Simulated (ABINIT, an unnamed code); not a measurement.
In doubt: one-shot GW on d or f shells is unsure (unnamed code), so the values of those runs are not to be relied on.

NaCoO2 (P6_3/mmc), treated twice.

```
Na Co O
1.0
     2.87719    0.00000    0.00000
    -1.43860    2.49172    0.00000
     0.00000    0.00000   10.38986
Na Co O
2 2 4
Direct
  0.66667 0.33333 0.25000
  0.33333 0.66667 0.75000
  0.00000 0.00000 0.50000
  0.00000 0.00000 0.00000
  0.33333 0.66667 0.40482
  0.66667 0.33333 0.59518
  0.66667 0.33333 0.90482
  0.33333 0.66667 0.09518
```

The cell and positions are those that the Materials Project relaxed with its own functionals (PBE, PBE+U or r2SCAN), kept fixed.

The first (ABINIT, G0W0 on LDA, norm-conserving files, 3×3×1 mesh, 106 bands, screening to 114.3 eV, Godby-Needs plasmon pole) moved the gap on the mesh from 0.83 eV to 1.84 eV.

Q: What gap does the second give (unnamed code, G0W0 on LDA, norm-conserving files, 3×3×1 mesh, 106 bands, screening to 114.29 eV, Godby-Needs plasmon pole)?

1.86 eV, that is +0.02 eV from the first. The unnamed code solves the quasiparticle equation, where the first program linearises it; linearised, the unnamed code gives 1.864 eV. The starting gaps are 0.829 eV and 0.839 eV, so the corrections differ by +0.012 eV. No run here separates the causes.

In the G0W0 run levels were corrected at 2 k points alone, so a gap called «on the mesh» is the least over those, and an edge elsewhere would be missed.

A denser mesh or path gives a starting gap of 0.60 eV: the GW mesh misses a band edge, so its gaps are not the fundamental one.

Measured cost of this study's runs, whether or not they are used above (LDA, NaCoO2, 8 atoms), on shared hosts:

| program | run | k-mesh | cutoff | bands | empty bands | screening cutoff | frequencies | hardware | wall time |
| --- | --- | --- | --- | --- | --- | --- | --- | --- | --- |
| unnamed code | G0W0 | 3×3×1 | 1142.9 eV | – | 68 | 114.3 eV | plasmon pole | 4 threads of Intel Xeon 6975P-C (Granite Rapids) | 2.7 s |

Each time is that of one step. Some steps read the files of earlier runs, which need not all be listed here.

[Paths, hosts, dates, memory and timing lines, banners, echoed tables and standing remarks are left out of the program output.]

[Logs are printed without paths, hosts, clocks, repeated set-up lines and the standing remarks that a program may print on its own settings, such as how far it seeks lower states.]

[Runs of the session that timed out or met a known fault of the program may be left out.]

[Hosts, paths, dates, database ids (printed as entryN), source tags and the programs' standing remarks are cut or masked in the printed files.]

[G0W0 gaps are taken among the corrected bands and points alone; a level outside them can change the order at an edge.]

[Where the unnamed code stands beside ABINIT at settings called matched, ABINIT's density can come from a denser mesh and the files from another edition; pairs whose starting gaps differed by over 0.03 eV were left out, so agreement reads better than it is.]
